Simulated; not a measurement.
**Effective band structure of ScAg4**

Wanted: the spectral function A(k,E) of ScAg4 along the parent's path.

Method: DFT, LDA, plane-wave PAW, default files, scalar-relativistic, in the first sound run; inputs show where later runs differ.

### Step 1. Starting point

Symmetry: I4/m, No. 87, tetragonal system. The conventional cell has a = 6.574 Å, b = 6.574 Å, c = 4.069 Å, α = 90.00°, β = 90.00°, γ = 90.00°. Nearest to Ag lie 3 Sc at 2.91 to 2.94 Å and 9 Ag at 2.91 to 2.94 Å. Nearest to Sc lie 12 Ag at 2.91 to 2.94 Å. Farther neighbours are not listed.

### Step 2. Effective bands

The supercell folds the bands of 5 small cells together. Projecting each state on the small cell's wave vectors undoes that and gives the initial-state part of what angle-resolved photoemission maps, without matrix elements.

Contents of input.yaml:

```yaml
crystal:
  lattice:
    - [-3.287, 3.287, 2.0343]
    - [3.287, -3.287, 2.0343]
    - [3.287, 3.287, -2.0343]
  atoms:
    - { symbol: Ag, position: [0.2, 0.4, 0.6] }
    - { symbol: Ag, position: [0.4, 0.8, 0.2] }
    - { symbol: Ag, position: [0.8, 0.6, 0.4] }
    - { symbol: Ag, position: [0.6, 0.2, 0.8] }
    - { symbol: Sc, position: [0.0, 0.0, 0.0] }
kpoints:
  mp_grid: { grid: [10, 10, 10] }
  band_path:
    path:
      - [[0.0, 0.0, 0.0], [-0.5, 0.5, 0.0], [-0.5, 0.5, 0.5], [0.0, 0.0, 0.0], [-0.345757, -0.345757, 0.345757]]
      - [[-0.654243, 0.345757, 0.654243], [-0.5, 0.5, 0.5]]
      - [[-0.5, 0.5, 0.0], [-0.75, 0.25, 0.25], [-0.5, 0.0, 0.5], [0.0, 0.0, 0.0]]
    npoints: 6
scf:
  occupations: { method: fermi_dirac, width: 0.05 }
  n_extra_bands: 10
hamiltonian:
  xc: lda
  pseudopotentials: { kind: paw }
output:
  forces: true
  stress: true
  dos:
    projected: true
    de: 0.05
    e_range: [-30, 12]
    nscf_kmesh: { grid: [14, 14, 14] }
  fatbands: true
  eigenstates:
    kpoints:
      - [0.0, 0.0, 0.0]
      - [0.04196667, -0.04196667, 0.08393333]
      - [0.08393333, -0.08393333, 0.16786667]
      - [0.1259, -0.1259, 0.2518]
      - [0.16786667, -0.16786667, 0.33573333]
      - [0.20983333, -0.20983333, 0.41966667]
      # [... 46 more points ...]
      - [0.33573333, -0.33573333, 0.09113333]
      - [0.41966667, -0.41966667, 0.04916667]
    e_range: [-9.0, 4.0]
    unfold: { supercell_matrix: [[2, -1, -1], [-1, 2, 0], [0, -1, 2]] }
```

Started as:

```sh
$ dft run input.yaml --threads 4 --pin off --max-ram 8192MiB --backend cpu --events-out ev --progress --plain --runs-dir out
```

Numbers of over 12 decimals in the logs are rounded to 6 here.

What it wrote:

```text
scf.n_extra_bands = 10 over 44 filled bands (N_el = 87.0): the run solves 54 bands
Engine: dft, x86_64-unknown-linux-gnu
Pseudopotentials: kind: paw
Pseudopotential: Ag, paw, valence charge 19, recommended cutoff 420 eV (normal), Ag.paw
Pseudopotential: Sc, paw, valence charge 11, recommended cutoff 420 eV (normal), Sc.paw
Functional definition: SPW92
  exchange = slater_x
  correlation = pw_c
Crystal: 5 atoms, lattice volume = 87.917 Å³
Basis set: ecut = 420 eV, 1735 PW (Γ)
Bands: 54, of which v1, the nominal top of the filled ones, is band 44 counted from 1 (43 counted from 0)
Symmetry: 8 space group operations
Space group: I4/m (ITA 87), of the structure as read, at distance tolerance 4.4e-5 Å
k-points: 144 of 1000
Non-local potential: Ag, projectors of the file, l = 0: 3, l = 1: 2, l = 2: 2, l = 3: 1
Non-local potential: Sc, projectors of the file, l = 0: 3, l = 1: 2, l = 2: 3, l = 3: 1
PAW form: soft (Blöchl's): semilocal exchange-correlation on the pseudo side does not see the compensation charge
PAW frozen core: Ag, regenerated for the run's functional, and the local potential with it (the file was generated under x = pbe(κ = 0.804, μ = 0.219515), c = pbe(β = 0.066725))
PAW frozen core: Sc, regenerated for the run's functional, and the local potential with it (the file was generated under x = pbe(κ = 0.804, μ = 0.219515), c = pbe(β = 0.066725))
PAW one-centre angular grid: Ag, 590 points (default); XC on 64 Gauss nodes
PAW one-centre angular grid: Sc, 590 points (default); XC on 64 Gauss nodes
Initial density: superposition of atomic densities (neutral atoms: chi_scale 0, normalization atom), corrected by the library's trained network
Initial wavefunctions: pseudopotential atomic-orbital guess
Functional: x = slater, c = lda
SCF iter   1: F=—  HF=-31922.840782 eV  |F-HF|=—  |Δ(HF+E_count)|=         —  Δρ=1.23e-2  dr2=1.15e-1  ethr=1.77e-3  ⟨swp⟩=5.0  Hψ=23463  notcnv=0  defer=103
preconditioner: auto → Kerker (q_TF=auto, 2.724 Å⁻¹)  [metal: Δε(μ)=0.005 eV  Ē_g=11.078 eV  σ=0.050 eV  W_gap=0.03  n_scr=36 (ndim 8)  ℏωp=28.8 eV  f_vac=0.000  D(μ)=1.90/eV (n_scr^D=16)]
SCF iter   2: F=—  HF=-31922.811551 eV  |F-HF|=—  |Δ(HF+E_count)|=   2.92e-2  Δρ=3.89e-3  dr2=7.99e-3  ethr=1.32e-4  ⟨swp⟩=2.0  Hψ=13211  notcnv=0  defer=479
SCF iter   3: F=—  HF=-31922.809339 eV  |F-HF|=—  |Δ(HF+E_count)|=   2.21e-3  Δρ=1.64e-3  dr2=1.15e-3  ethr=9.18e-6  ⟨swp⟩=2.1  Hψ=12028  notcnv=0  defer=479
SCF iter   4: F=—  HF=-31922.809080 eV  |F-HF|=—  |Δ(HF+E_count)|=   2.59e-4  Δρ=3.07e-4  dr2=9.19e-5  ethr=1.32e-6  ⟨swp⟩=2.7  Hψ=13231  notcnv=0  defer=479
SCF iter   5: F=—  HF=-31922.809051 eV  |F-HF|=—  |Δ(HF+E_count)|=   2.87e-5  Δρ=8.52e-5  dr2=1.20e-5  ethr=1.06e-7  ⟨swp⟩=2.3  Hψ=11672  notcnv=0  defer=479
SCF iter   6: F=—  HF=-31922.809048 eV  |F-HF|=—  |Δ(HF+E_count)|=   3.25e-6  Δρ=2.61e-5  dr2=6.41e-7  ethr=1.38e-8  ⟨swp⟩=2.0  Hψ=10660  notcnv=0  defer=479
SCF iter   7: F=-31922.809048 eV  HF=-31922.809048 eV  |F-HF|=2.06e-8  |Δ(HF+E_count)|=   1.56e-7  Δρ=4.60e-6  dr2=2.73e-8  ethr=1.15e-10  ⟨swp⟩=8.4  Hψ=30499  notcnv=0
SCF 1 converged in 7 iterations: F = -31922.809048 eV  dr2 = 2.73e-8
  greatest PAW one-centre occupation: 1.003 electrons in one spin orbital (limit 2), on the Ag atom at site 3 (counted from 0), in its partial waves of l = 0
NSCF: frozen V_eff on 51 k-points
NSCF: frozen V_eff on 376 k-points
[...]
SCF converged after 7 iterations
Free energy (F): -31922.809048 eV
Harris-Foulkes:  -31922.809048 eV  (|F-HF|=2.06e-8)
Internal energy: -31922.793456 eV  (E = F + TS)
E sigma→0 (E₀):  -31922.801252 eV
Entropy (-TS):   -0.015591 eV (-3.118 meV/atom)
Fermi energy:    16.028699 eV
--- Per-component energies (eV) ---
  E_band       = -1155.963266
  E_kinetic    = 2369.780915
  E_local      = -10077.643909  (includes V_loc(G=0)·N_el)
  E_nonlocal   = 426.208674
  E_hartree    = 4479.422305
  E_xc         = -840.377839
  E_vxc        = -1070.263968  (∫ρ·V_xc dr)
  E_paw        = -15986.447267  (= ΣΔE_a)
  E_vpaw       = -1762.873884  (= ΣTr[D̂ρ^β])
  E_aug_tail   = 0.001105  (compensation charges beyond the density's cutoff)
  E_ewald      = -12296.941592
  E_core_change = 3.204153  (= ΣΔE_core)
  E_smearing   = -0.015591  (= −TS)
  E_closure    = -0.000000  (closes the sum)
  Σ components = -31922.809048   (vs F -31922.809048, Δ=0.00e0)
--- Forces (eV/Å), atoms counted from 1 ---
  atom   1  Ag     0.02069571    -0.03504482     0.00000000
  atom   2  Ag     0.03504482     0.02069571     0.00000000
  atom   3  Ag    -0.02069571     0.03504482     0.00000000
  atom   4  Ag    -0.03504482    -0.02069571     0.00000000
  atom   5  Sc    -0.00000000    -0.00000000     0.00000000
  max |Σ_I F_I| component: 1.39e-17 eV/Å
--- Stress (GPa, compression-positive) ---
       -6.760667       0.000000      -0.000000
       -0.000000      -6.760667       0.000000
        0.000000       0.000000      -6.800783
  P = ⅓ Tr σ = -6.7740 GPa (-67.740 kbar)
--- Band table (eV; the first three rows and the last of 144) ---
  k-point 0: bands = [... 40 lower, 12.7378, 14.6514, 16.2730, 17.4399, 17.5984, 17.5984, 17.9797, 17.9797, ... 6 higher]
  k-point 1: bands = [... 40 lower, 12.7326, 14.5653, 16.0769, 17.3937, 17.5426, 17.6439, 17.8086, 18.0519, ... 6 higher]
  k-point 2: bands = [... 40 lower, 12.7222, 14.1735, 15.8947, 17.2947, 17.3948, 17.6228, 17.7684, 18.1873, ... 6 higher]
  k-point 143: bands = [... 40 lower, 12.7542, 13.8002, 13.8002, 13.9275, 17.8337, 17.9132, 17.9198, 18.0176, ... 6 higher]
```

Wall time 8.3 s (4 threads of AMD EPYC 9R45 (Zen 5), shared host); peak memory 1.1 GiB; 32 s of CPU time.

Reading the cycles: dr2 is the Hartree energy of the density residual (eV), the measure of convergence; HF is the Harris–Foulkes estimate of the energy, which meets the free energy F at convergence.

This step gave:

```
free energy                                    : -31922.8090 eV
energy at zero smearing                        : -31922.8013 eV
smearing term TS                               : 0.01559 eV
Fermi energy                                   : 16.03 eV
symmetry operations                            : 8
pressure                                       : -6.774 GPa
zero of energy                                 : Fermi level
share of occupied states in no projected shell : 0.0154 of the occupied states in the window
DOS at the Fermi level                         : 1.754 states/eV/cell
```

A(k,E), total over k along the path and E. Zero: Fermi level.

Ten even steps from '0' (0.01 eV⁻¹) to '9' (3.01 eV⁻¹), each cell a mean:
```
000000000000000000000000000010
000000011000000000000000100010
012233220212321000001002101112
210000422011001222211221122235
000001310110001000001111110112
000001220000000000000000100001
000002001000000000000053100000
000000000000000000000110000000
000011000001000000000200000000
000000000000100000000100000000
000030000000100000000000000000
000011110000010000002100000001
012455653321023100123443223356
677953346554434766775323334443
677200001236886666795434522200
853210000267756788533465476100
113651015643231111111002555820
002348993100023000044443000189
012000000000003100310000000000
330000000000000435100000000000
100000000000000010000000000000
000000000000000000000000000000
```
Columns: k along the path (Å⁻¹) from 0 to 6.83 (not evenly spaced); rows upwards: E (eV) from -8.70 to 3.36.

The electronic bands at the labelled points (eV, zero at the Fermi level; # counts the bands kept):

```
     point    #21    #22    #23    #24    #25   #26   #27   #28
         Γ  -3.29  -1.38   0.24   1.41   1.57  1.57  1.95  1.95
   halfway  -3.31  -2.17  -0.09   1.22   1.27  1.53  1.82  2.20
         X  -3.33  -3.31   0.46   0.96   1.24  1.43  1.80  2.12
   halfway  -3.33  -3.16  -0.90  -0.24   1.10  1.83  1.98  2.05
         M  -3.28  -2.23  -2.23  -2.10   1.80  1.88  1.89  1.99
   halfway  -3.31  -2.00  -1.54   0.70   1.25  1.76  1.81  2.02
         Γ  -3.29  -1.38   0.24   1.41   1.57  1.57  1.95  1.95
   halfway  -3.62  -0.29  -0.14  -0.14   0.79  0.89  2.74  2.74
         Z  -2.18  -1.93  -1.76  -1.76  -0.48  1.58  1.96  1.96
jump to Z0  -2.18  -1.93  -1.76  -1.76  -0.48  1.58  1.96  1.96
   halfway  -2.88  -2.10  -2.10  -1.69   0.33  1.84  1.95  1.95
         M  -3.28  -2.23  -2.23  -2.10   1.80  1.88  1.89  1.99
 jump to X  -3.33  -3.31   0.46   0.96   1.24  1.43  1.80  2.12
   halfway  -3.40  -3.27  -0.47   0.27   1.32  1.56  1.61  2.69
         P  -2.33  -2.33  -1.89  -1.59   1.33  1.55  1.55  1.81
   halfway  -2.85  -2.34  -1.48  -0.85   1.06  1.35  1.62  1.84
         N  -3.21  -2.34  -0.91  -0.39   0.92  1.24  1.63  1.64
   halfway  -3.45  -0.93  -0.32   0.40   1.00  1.30  1.87  2.38
         Γ  -3.29  -1.38   0.24   1.41   1.57  1.57  1.95  1.95
```

Of the projections kept (Ag s, Ag d, Sc s, Sc d, not projected), the largest for each band there; the rest of the weight can lie on other orbitals:

```
point        #21        #22        #23        #24                 #25                 #26        #27        #28
    Γ  Ag d 1.00  Sc d 0.63  Sc d 0.71  Sc d 0.92           Sc d 0.88           Sc d 0.88  Ag s 0.66  Ag s 0.66
    X  Ag d 1.00  Ag d 0.93  Sc d 0.78  Sc d 0.83           Sc d 0.82  not projected 1.00  Sc d 0.86  Sc d 0.93
    M  Ag d 0.55  Ag s 0.56  Ag s 0.56  Sc s 0.47  not projected 1.00           Sc d 0.75  Sc d 0.93  Sc d 0.92
    Γ  Ag d 1.00  Sc d 0.63  Sc d 0.71  Sc d 0.92           Sc d 0.88           Sc d 0.88  Ag s 0.66  Ag s 0.66
    Z  Ag s 0.42  Ag s 0.65  Ag s 0.52  Ag s 0.52           Sc s 0.70           Sc d 0.89  Sc d 0.72  Sc d 0.72
   Z0  Ag s 0.42  Ag s 0.65  Ag s 0.52  Ag s 0.52           Sc s 0.70           Sc d 0.89  Sc d 0.72  Sc d 0.72
```

Peaks of A(k,E) at the labelled points: for each region the eleven nearest the zero at most, each over 6 % of that point's highest, and the highest may be left out; weight and spread sum the levels within three half widths or 0.3 eV, so near peaks share levels. Peaks of the spectral function, the first 40 of 65 rows:

```
point  weight on  E (eV)  A (1/eV)  weight near the peak  rms spread of levels (eV)
    Γ      total   -7.64     6.249                 0.982                          0
    Γ      total   -5.34     5.859                 1.024                      0.032
    Γ      total   -4.96     5.137                  0.79                      0.011
    Γ      total   -4.48     5.567                 0.848                          0
    Γ      total   -4.06     5.114                  1.29                      0.055
    Γ      total   -3.96     4.711                  1.29                      0.055
    Γ      total   -1.38     1.075                 0.168                          0
    Γ      total    0.24     1.265                 0.199                          0
    Γ      total    1.42     1.446                  0.48                      0.078
    Γ      total    1.56     1.823                  0.48                      0.078
    X      total   -5.28     0.589                 0.118                      0.058
    X      total   -4.26     0.478                 0.092                      0.076
    X      total    -3.8     3.651                  1.12                      0.125
    X      total   -3.56     3.813                  1.73                      0.208
    X      total    -3.3     4.032                 1.167                      0.128
    X      total    0.46     2.083                 0.322                          0
    X      total    0.96      1.94                 0.514                      0.131
    X      total    1.24     1.807                 1.445                       0.19
    X      total    1.44     6.034                  1.16                      0.086
    X      total     1.8     1.904                 0.275                          0
    X      total    2.12     1.071                 0.155                          0
    U      total   -3.88     4.261                 1.139                       0.13
    U      total   -3.66     0.852                 1.045                       0.22
    U      total    -3.4     2.139                 0.405                      0.105
    U      total   -1.56     0.566                  0.09                          0
    U      total   -0.38     1.108                 0.169                          0
    U      total   -0.08     1.245                  0.19                          0
    U      total    1.24      1.21                  0.37                      0.079
    U      total     1.4     1.425                 0.554                      0.176
    U      total    1.68     1.217                 0.385                      0.137
    U      total    2.16     1.109                 0.171                          0
    U      total    3.28     1.045                 0.163                          0
    K      total   -4.02     2.484                 1.059                      0.135
    K      total   -3.84     0.821                 0.907                      0.211
    K      total   -3.64     1.664                 0.433                      0.093
    K      total   -3.56     1.546                 0.959                      0.186
    K      total   -3.28     3.347                 0.694                      0.114
    K      total   -0.18     0.373                 0.058                          0
    K      total    0.52     0.888                 0.137                          0
    K      total    1.06     1.826                 0.294                          0
```

The DOS has structure finer than the step of the table below, so its rows give means over 1 eV, whole bins alone (the curve runs from -29.9 to 5.22 eV). Peaks (eV: height): total -28.4: 53.5, -5.8: 18.1, -3.9: 19.3, 1.8: 9.24; Ag 4d -5.8: 15.9, -4.7: 15.6, -3.9: 18.3, -3.6: 12.4; Ag 5s -6.2: 1.78, -6.0: 1.58, -1.7: 0.840, 5.1: 1.55; Sc 3d 1.2: 4.65, 1.8: 6.99, 2.4: 2.58; Sc 4s -5.8: 0.315, 1.0: 0.227, 1.7: 0.251, 2.4: 0.240.

* holds the states left over by the projection beside any projected weight of its own, shared among the starred shells. DOS against E, zero at the Fermi level; means over each step; 7 of 8 lines; values in states/eV/cell:

```
E (eV)   total   Ag 4d   Ag 5s    Sc 3d    Sc 4s   Ag 5p*   Sc 4p*
   -29       0       0       0        0        0        0        0
   -28    6.00  0.0131  0.0297   4.6e-4   2.4e-4   4.2e-4        0
   -27       0       0       0        0        0        0        0
   -26       0       0       0        0        0        0        0
   -25       0       0       0        0        0        0        0
   -24       0       0       0        0        0        0        0
   -23       0       0       0        0        0        0        0
   -22       0       0       0        0        0        0        0
   -21       0       0       0        0        0        0        0
   -20       0       0       0        0        0        0        0
   -19       0       0       0        0        0        0        0
   -18       0       0       0        0        0        0        0
   -17       0       0       0        0        0        0        0
   -16       0       0       0        0        0        0        0
   -15       0       0       0        0        0        0        0
   -14       0       0       0        0        0        0        0
   -13       0       0       0        0        0        0        0
   -12       0       0       0        0        0        0        0
   -11       0       0       0        0        0        0        0
   -10       0       0       0        0        0        0        0
    -9       0       0       0        0        0        0        0
    -8  0.0155  4.1e-5  0.0121        0  0.00337   3.8e-5   1.8e-5
    -7   0.470  0.0272   0.356  0.00167   0.0799  0.00294  0.00211
    -6    11.1    9.42    1.17    0.240    0.204   0.0342   0.0184
    -5    14.1    13.2   0.438    0.216    0.108   0.0758   0.0255
    -4    13.7    13.0   0.356    0.194   0.0947   0.0662   0.0205
    -3    3.22    2.67   0.361   0.0585   0.0971   0.0245  0.00721
    -2    1.57   0.464   0.716    0.215   0.0781   0.0765   0.0223
    -1    1.83   0.262   0.590    0.617    0.100    0.208   0.0527
     0    1.73   0.142   0.234    0.833    0.131    0.315   0.0784
     1    3.45   0.277   0.258     2.35    0.159    0.330   0.0818
     2    5.09   0.306   0.503     3.46    0.165    0.527    0.132
     3    1.75  0.0561   0.346    0.824   0.0499    0.383   0.0959
     4    1.43  0.0350   0.273    0.275   0.0718    0.621    0.155
```

Sums over each group's atoms; a table of it gives point samples, which can step over narrow peaks. The DOS of the group by E, zero at the Fermi level; values in states/eV:

```
E (eV)  Ag1: Ag 4d  Ag1: Ag 5s  Sc5: Sc 3d  Sc5: Sc 4s  Sc5: Sc 3p
    -8           0           0           0           0           0
    -7      0.0126       0.347     0.00101      0.0828           0
    -6        12.1        1.39       0.284       0.243           0
    -5        12.9       0.442       0.211      0.0925           0
    -4        15.2       0.432       0.232      0.0967           0
    -3       0.871       0.404      0.0546       0.111           0
    -2       0.467       0.726       0.182      0.0630           0
    -1       0.262       0.593       0.632      0.0949           0
     0       0.147       0.228       0.936       0.131           0
     1       0.355       0.339        2.82       0.207           0
     2       0.324       0.610        3.53       0.141           0
     3      0.0477       0.322       0.703      0.0400           0
     4      0.0400       0.298       0.303      0.0998           0
     5      0.0334       0.759       0.307      0.0739           0
```

This run's widths, added to any smearing of the DOS itself: Gaussian 0.35 eV, Lorentzian 0.2 eV plus 0.08 an eV of depth. Table of intensity by binding energy, zero at the Fermi level; values in % of the maximum within 13 eV:

```
binding energy (eV)  21.2 eV  40.8 eV  1486.7 eV  5414.7 eV  9251.7 eV
                  0     8.58     4.21       2.63       3.58       5.03
                  2     11.3     9.45       9.40       12.3       16.9
                  4     96.9     96.9       96.8       96.7       96.5
                  6     67.8     67.2       67.6       70.4       74.7
                  8     3.84     3.81       3.91       4.24       4.76
                 10     1.25     1.23       1.28       1.34       1.43
                 12        -    0.617      0.671      0.699      0.742
                 14        -    0.371      0.439      0.459      0.487
                 16        -    0.248      0.339      0.356      0.380
                 18        -    0.178      0.306      0.323      0.348
                 20        -    0.134      0.328      0.351      0.381
                 22        -    0.104      0.435      0.469      0.514
                 24        -   0.0834      0.758      0.824      0.909
                 26        -   0.0683       2.02       2.21       2.44
                 28        -        -       8.32       9.09       10.1
```

(Part 1 of 2 ends here.)

[Logs are printed without paths, hosts, clocks, repeated set-up lines and the standing remarks that a program may print on its own settings, such as how far it seeks lower states.]

[Hosts, paths, dates, database ids (printed as entryN), source tags and the programs' standing remarks are cut or masked in the printed files.]

[Maps of the electrostatic potential energy from the program leave out the sawtooth potential of an applied field or a dipole correction, so their vacuum need not be flat; work functions include it.]
